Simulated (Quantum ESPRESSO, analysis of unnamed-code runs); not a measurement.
# MgO (Fm-3m):H_i (0), modes by finite differences (Quantum ESPRESSO)

Aim: the highest vibrational modes at H_i in MgO (Fm-3m), charge 0, from forces under small displacements. Model: a cell of 54 host atoms with 1 H put in.

Main program and level: Quantum ESPRESSO 7.5; Quantum ESPRESSO plane-wave DFT, PBEsol, GBRV 1.5 PBEsol potentials; relaxation and finite-displacement force constants of a defect supercell.

## 1. The structure

The cell holds 55 atoms: 27 Mg, 27 O and 1 H. Its edges and angles: a = 8.941 Å, b = 8.941 Å, c = 8.941 Å, α = 60.0°, β = 60.0°, γ = 60.0°. It derives from MgO. Nearest the centre at fractional (0.417, 0.583, 0.583): H55 at 0.15 Å, O28 at 1.08 Å, Mg35 at 1.08 Å, O34 at 2.23 Å, O16 at 2.25 Å, Mg47 at 2.30 Å, Mg51 at 2.34 Å, Mg29 at 2.37 Å.

The host's cell was relaxed beforehand at this level; the supercell's shortest repeat is 8.9 Å, and it is sampled at the zone centre.

## 2. Relaxation

Harmonic modes want a structure without forces; the start is slightly displaced and has no symmetry.

File pw.in:

```
&CONTROL
  calculation = 'relax'
  prefix = 'pwscf'
  outdir = './tmp'
  pseudo_dir = './pseudo'
  tprnfor = .true.
  disk_io = 'low'
  nstep = 90
  forc_conv_thr = 0.00047
  etot_conv_thr = 0.0001
/
&SYSTEM
  ibrav = 0
  nat = 55
  ntyp = 3
  ecutwfc = 45
  ecutrho = 360
  nbnd = 225
  occupations = 'smearing'
  smearing = 'fd'
  degauss = 0.00073499
  nspin = 2
  starting_magnetization(1) = 0.05
  starting_magnetization(2) = 0.0833
  starting_magnetization(3) = 0.5
  tot_magnetization = 1
  nosym = .true.
/
&ELECTRONS
  conv_thr = 6d-08
  electron_maxstep = 100
  mixing_beta = 0.3
/
&IONS
  ion_dynamics = 'bfgs'
/
ATOMIC_SPECIES
Mg    24.3050 mg_pbesol_v1.4.uspp.F.UPF
O     15.9990 o_pbesol_v1.2.uspp.F.UPF
H      1.0080 h_pbesol_v1.4.uspp.F.UPF
CELL_PARAMETERS angstrom
   0.0000000000    6.3223203595    6.3223203595
   6.3223203595    0.0000000000    6.3223203595
   6.3223203595    6.3223203595    0.0000000000
ATOMIC_POSITIONS crystal
Mg     0.0000277321   -0.0006781370    0.0006810556
O      0.1660074243    0.1649731813    0.1662471814
Mg     0.0009346234   -0.0021024063    0.3355784331
O      0.1684071716    0.1657728928    0.4994216682
Mg    -0.0012635402    0.0011941389    0.6657226280
O      0.1637043838    0.1685432348    0.8331064045
Mg    -0.0014591755    0.3304229066   -0.0016003129
O      0.1657638047    0.5015464493    0.1645624527
Mg    -0.0033932657    0.3307554692    0.3362830967
O      0.1673825837    0.4995529138    0.4991690122
Mg     0.0000876222    0.3309241290    0.6654455525
O      0.1729669713    0.4841201269    0.8396181860
Mg     0.0003953981    0.6648866493    0.0017028581
O      0.1670058790    0.8331454462    0.1665895357
Mg     0.0031555102    0.6667350285    0.3303584694
O      0.1816485953    0.8197672697    0.4952126990
Mg     0.0040382484    0.6644369150    0.6673744999
O      0.1688618592    0.8325063638    0.8313149340
Mg     0.3342884910   -0.0011129732    0.0006650788
O      0.5001134229    0.1649502036    0.1699662057
Mg     0.3326937211    0.0009415625    0.3328737267
O      0.5004883851    0.1657127974    0.4981371948
Mg     0.3320556343   -0.0018624324    0.6706614583
O      0.4993465129    0.1625930449    0.8355216290
Mg     0.3352585338    0.3343904595   -0.0021560183
O      0.4983567822    0.5007687543    0.1675335553
Mg     0.3349297012    0.3307214563    0.3353516101
O      0.5031762410    0.4953910915    0.5010064291
Mg     0.3278272197    0.3387027709    0.6589568990
O      0.5134214816    0.4943259331    0.8337453145
Mg     0.3337516787    0.6654419650    0.0011674198
O      0.4994375361    0.8352798990    0.1672163198
Mg     0.3330330234    0.6469402615    0.3377462163
O      0.5049285176    0.8177292146    0.4914595544
Mg     0.3407414955    0.6493919943    0.6858874536
O      0.5015686814    0.8329343490    0.8322519824
Mg     0.6674649559    0.0008683369   -0.0012868685
O      0.8313964280    0.1684157106    0.1661511278
Mg     0.6656821400    0.0016010070    0.3318160460
O      0.8357328904    0.1647244083    0.4999067166
Mg     0.6657188999    0.0006663594    0.6662121911
O      0.8347914751    0.1660693792    0.8291908745
Mg     0.6681246904    0.3277326142    0.0005505945
O      0.8323567404    0.5028247856    0.1656372784
Mg     0.6661700483    0.3367936154    0.3301837391
O      0.8312200724    0.5014633818    0.5019571357
Mg     0.6683470312    0.3446852105    0.6534183303
O      0.8329755594    0.4984756412    0.8335696557
Mg     0.6673848570    0.6689309319   -0.0037496529
O      0.8346777770    0.8320205029    0.1676139171
Mg     0.6655248028    0.6611626590    0.3305998171
O      0.8325229335    0.8334321549    0.4999200618
Mg     0.6693070576    0.6679506044    0.6621119961
O      0.8332793173    0.8341876718    0.8308864627
H      0.3984587819    0.5990675791    0.5842925157
K_POINTS gamma
```

Launch:

```sh
$ OMP_NUM_THREADS=1 mpirun -n 4 pw.x -in pw.in > pw.out
```

The program printed:

```text
[shortened: banners, details of potentials and solvers, and blank lines are left out]
     gamma-point specific algorithms are used
     one sub-group per band group will be used
     scalapack distributed-memory algorithm (size of sub-group:  2*  2 procs)
     bravais-lattice index     =            0
     lattice parameter (alat)  =      16.8963  a.u.
     unit-cell volume          =    3410.7987 (a.u.)^3
     number of atoms/cell      =           55
     number of atomic types    =            3
     number of electrons       =       433.00 (up: 217.00, down: 216.00)
     number of Kohn-Sham states=          225
     kinetic-energy cutoff     =      45.0000  Ry
     charge density cutoff     =     360.0000  Ry
     scf convergence threshold =      6.0E-08
     mixing beta               =       0.3000
     number of iterations used =            8  plain     mixing
     energy convergence thresh.=      1.0E-04
     force convergence thresh. =      4.7E-04
     Exchange-correlation= SLA  PW   PSX  PSC
                           (   1   4  10   8   0   0   0)
     nstep                     =           90
     crystal axes: (cart. coord. in units of alat)
               a(1) = (   0.000000   0.707107   0.707107 )
               a(2) = (   0.707107   0.000000   0.707107 )
               a(3) = (   0.707107   0.707107   0.000000 )
     PseudoPot. # 1 for Mg read from file:
     mg_pbesol_v1.4.uspp.F.UPF
     Pseudo is Ultrasoft, Zval = 10.0
[...]
PseudoPot. # 2 for O  read from file:
     o_pbesol_v1.2.uspp.F.UPF
     Pseudo is Ultrasoft + core correction, Zval =  6.0
[...]
PseudoPot. # 3 for H  read from file:
     h_pbesol_v1.4.uspp.F.UPF
     Pseudo is Ultrasoft, Zval =  1.0
     atomic species   valence    mass     pseudopotential
     Mg               10.00    24.30500     Mg( 1.00)
     O                 6.00    15.99900     O ( 1.00)
     H                 1.00     1.00800     H ( 1.00)
     Starting magnetic structure
     atomic species   magnetization
     Mg              0.050
     O               0.083
     H               0.500
     No symmetry found
     site n.     atom                  positions (alat units)
         1        Mg     tau(   1) = (   0.0000021   0.0005012  -0.0004599  )
         2        O      tau(   2) = (   0.2342082   0.2349395   0.2340386  )
         3        Mg     tau(   3) = (   0.2358032   0.2379507  -0.0008257  )
         4        O      tau(   4) = (   0.4703636   0.4722263   0.2363010  )
[...]
number of k points=     1  Fermi-Dirac smearing, width (Ry)=  0.0007
                       cart. coord. in units 2pi/alat
        k(    1) = (   0.0000000   0.0000000   0.0000000), wk =   1.0000000
     Dense  grid:   196575 G-vectors     FFT dimensions: ( 108, 108, 108)
     Smooth grid:    69672 G-vectors     FFT dimensions: (  75,  75,  75)
     Check: negative core charge=   -0.000002
     Generating pointlists ...
     new r_m :   0.0462 (alat units)  0.7802 (a.u.) for type    1
     new r_m :   0.0549 (alat units)  0.9275 (a.u.) for type    2
     new r_m :   0.0462 (alat units)  0.7802 (a.u.) for type    3
     starting charge     424.8938, renormalised to     433.0000
     Self-consistent Calculation
     iteration #  1     ecut=    45.00 Ry     beta= 0.30
     total energy              =   -4254.31067549 Ry
     estimated scf accuracy    <      10.52258193 Ry
     total magnetization       =     1.00 Bohr mag/cell
     absolute magnetization    =     2.49 Bohr mag/cell
     iteration #  2     ecut=    45.00 Ry     beta= 0.30
     total energy              =   -4255.38252854 Ry
     estimated scf accuracy    <       1.22913367 Ry
     total magnetization       =     1.00 Bohr mag/cell
[...]
[... 296 further cycles ...]
[...]
iteration #  6     ecut=    45.00 Ry     beta= 0.30
     total energy              =   -4256.02431396 Ry
     estimated scf accuracy    <          6.5E-10 Ry
     total magnetization       =     1.00 Bohr mag/cell
     absolute magnetization    =     1.04 Bohr mag/cell
     iteration #  7     ecut=    45.00 Ry     beta= 0.30
     Magnetic moment per site  (integrated on atomic sphere of radius R)
     atom   1 (R=0.046)  charge=  5.8947  magn=  0.0007
     atom   2 (R=0.044)  charge=  1.8633  magn=  0.0035
     atom   3 (R=0.046)  charge=  5.8943  magn=  0.0010
     atom   4 (R=0.044)  charge=  1.8633  magn=  0.0035
[...]
End of self-consistent calculation
 ------ SPIN UP ------------
          k = 0.0000 0.0000 0.0000 (  8631 PWs)   bands (ev):
   -64.4154 -64.4138 -64.4127 -64.2761 -64.2737 -64.2713 -64.1680 -64.1655
   -64.1645 -64.1596 -64.1577 -64.1574 -64.1567 -64.1563 -64.1546 -64.1186
   -64.1159 -64.1149 -64.0870 -64.0848 -64.0840 -64.0807 -64.0777 -64.0763
   -64.0680 -64.0636 -64.0036 -31.4618 -31.4529 -31.4515 -31.3835 -31.3809
[...]
15.2838
 ------ SPIN DOWN ----------
          k = 0.0000 0.0000 0.0000 (  8631 PWs)   bands (ev):
   -64.4089 -64.4073 -64.4062 -64.2706 -64.2682 -64.2658 -64.1641 -64.1615
   -64.1605 -64.1546 -64.1527 -64.1524 -64.1517 -64.1513 -64.1496 -64.1148
   -64.1121 -64.1111 -64.0832 -64.0809 -64.0801 -64.0765 -64.0735 -64.0721
   -64.0642 -64.0598 -64.0004 -31.4524 -31.4438 -31.4424 -31.3763 -31.3738
[...]
15.3476
     the spin up/dw Fermi energies are    12.9488   10.4499 ev
!    total energy              =   -4256.02431396 Ry
     estimated scf accuracy    <          6.0E-11 Ry
     smearing contrib. (-TS)   =       0.00000000 Ry
     internal energy E=F+TS    =   -4256.02431396 Ry
     The total energy is F=E-TS. E is the sum of the following terms:
     one-electron contribution =   -2348.27414177 Ry
     hartree contribution      =    1301.84901014 Ry
     xc contribution           =    -651.43841469 Ry
     ewald contribution        =   -2558.16076764 Ry
     total magnetization       =     1.00 Bohr mag/cell
     absolute magnetization    =     1.04 Bohr mag/cell
     convergence has been achieved in   7 iterations
     Forces acting on atoms (cartesian axes, Ry/au):
     atom    1 type  1   force =     0.00026705   -0.00014127    0.00012870
     atom    2 type  2   force =     0.00011872    0.00003496   -0.00008376
     atom    3 type  1   force =    -0.00022973    0.00030969    0.00021785
     atom    4 type  2   force =     0.00009190    0.00010535    0.00003480
[...]
Total force =     0.002156     Total SCF correction =     0.000026
     Energy error            =      1.1E-05 Ry
     Gradient error          =      5.2E-04 Ry/Bohr
     number of scf cycles    =  42
     number of bfgs steps    =  41
     energy             old  =   -4256.0243029995 Ry
     energy             new  =   -4256.0243139640 Ry
     CASE: energy            _new < energy            _old
     new trust radius        =       0.0042582560 bohr
     new conv_thr            =       0.0000000006 Ry
ATOMIC_POSITIONS (crystal)
Mg              -0.0010032242        0.0002346381        0.0010892007
O                0.1671232969        0.1625723909        0.1691434234
Mg              -0.0015250238       -0.0009598187        0.3354715309
O                0.1671067952        0.1625556358        0.5025883458
[...]
Check: negative core charge=   -0.000002
     Generating pointlists ...
     Self-consistent Calculation
     iteration #  1     ecut=    45.00 Ry     beta= 0.30
     total energy              =   -4256.02432087 Ry
     estimated scf accuracy    <       0.00000508 Ry
     total magnetization       =     1.00 Bohr mag/cell
     absolute magnetization    =     1.04 Bohr mag/cell
     iteration #  2     ecut=    45.00 Ry     beta= 0.30
     total energy              =   -4256.02432065 Ry
     estimated scf accuracy    <       0.00000142 Ry
     total magnetization       =     1.00 Bohr mag/cell
[...]
iteration #  5     ecut=    45.00 Ry     beta= 0.30
     total energy              =   -4256.02432082 Ry
     estimated scf accuracy    <          3.1E-09 Ry
     total magnetization       =     1.00 Bohr mag/cell
     absolute magnetization    =     1.04 Bohr mag/cell
     iteration #  6     ecut=    45.00 Ry     beta= 0.30
     Magnetic moment per site  (integrated on atomic sphere of radius R)
     atom   1 (R=0.046)  charge=  5.8947  magn=  0.0007
     atom   2 (R=0.044)  charge=  1.8633  magn=  0.0035
     atom   3 (R=0.046)  charge=  5.8942  magn=  0.0010
     atom   4 (R=0.044)  charge=  1.8633  magn=  0.0035
[...]
End of self-consistent calculation
 ------ SPIN UP ------------
          k = 0.0000 0.0000 0.0000 (  8631 PWs)   bands (ev):
   -64.4154 -64.4148 -64.4136 -64.2744 -64.2716 -64.2704 -64.1676 -64.1653
   -64.1644 -64.1597 -64.1578 -64.1577 -64.1572 -64.1569 -64.1551 -64.1198
   -64.1176 -64.1156 -64.0862 -64.0841 -64.0827 -64.0799 -64.0777 -64.0770
   -64.0666 -64.0648 -64.0035 -31.4624 -31.4534 -31.4524 -31.3838 -31.3815
[...]
15.2841
 ------ SPIN DOWN ----------
          k = 0.0000 0.0000 0.0000 (  8631 PWs)   bands (ev):
   -64.4088 -64.4083 -64.4071 -64.2689 -64.2661 -64.2649 -64.1637 -64.1613
   -64.1605 -64.1547 -64.1528 -64.1527 -64.1522 -64.1520 -64.1501 -64.1160
   -64.1138 -64.1118 -64.0824 -64.0803 -64.0789 -64.0757 -64.0735 -64.0728
   -64.0628 -64.0610 -64.0004 -31.4529 -31.4442 -31.4432 -31.3766 -31.3744
[...]
15.3479
     the spin up/dw Fermi energies are    12.9490   10.4502 ev
!    total energy              =   -4256.02432082 Ry
     estimated scf accuracy    <          3.5E-10 Ry
     smearing contrib. (-TS)   =       0.00000000 Ry
     internal energy E=F+TS    =   -4256.02432082 Ry
     The total energy is F=E-TS. E is the sum of the following terms:
     one-electron contribution =   -2348.28103795 Ry
     hartree contribution      =    1301.85269408 Ry
     xc contribution           =    -651.43856031 Ry
     ewald contribution        =   -2558.15741664 Ry
     total magnetization       =     1.00 Bohr mag/cell
     absolute magnetization    =     1.04 Bohr mag/cell
     convergence has been achieved in   6 iterations
     Forces acting on atoms (cartesian axes, Ry/au):
     atom    1 type  1   force =     0.00010554   -0.00007342    0.00012456
     atom    2 type  2   force =    -0.00006698    0.00000241   -0.00014568
     atom    3 type  1   force =    -0.00014262    0.00023412    0.00010938
     atom    4 type  2   force =    -0.00002768    0.00013002   -0.00005814
[...]
Total force =     0.001651     Total SCF correction =     0.000064
     Energy error            =      6.9E-06 Ry
     Gradient error          =      3.7E-04 Ry/Bohr
     bfgs converged in  43 scf cycles and  42 bfgs steps
     (criteria: energy <  1.0E-04 Ry, force <  4.7E-04 Ry/Bohr)
     End of BFGS Geometry Optimization
     Final energy             =   -4256.0243208221 Ry
Begin final coordinates
ATOMIC_POSITIONS (crystal)
Mg              -0.0010032242        0.0002346381        0.0010892007
O                0.1671232969        0.1625723909        0.1691434234
Mg              -0.0015250238       -0.0009598187        0.3354715309
O                0.1671067952        0.1625556358        0.5025883458
[...]
End final coordinates
   JOB DONE.
```

It took 26 min on 4 MPI ranks of Arm Neoverse V2, shared host; peak memory 1.6 GiB.

(Part 1 of 2 ends here.)

[Logs are printed without paths, hosts, clocks, repeated set-up lines and the standing remarks that a program may print on its own settings, such as how far it seeks lower states.]

[Hosts, paths, dates, database ids (printed as entryN), source tags and the programs' standing remarks are cut or masked in the printed files.]
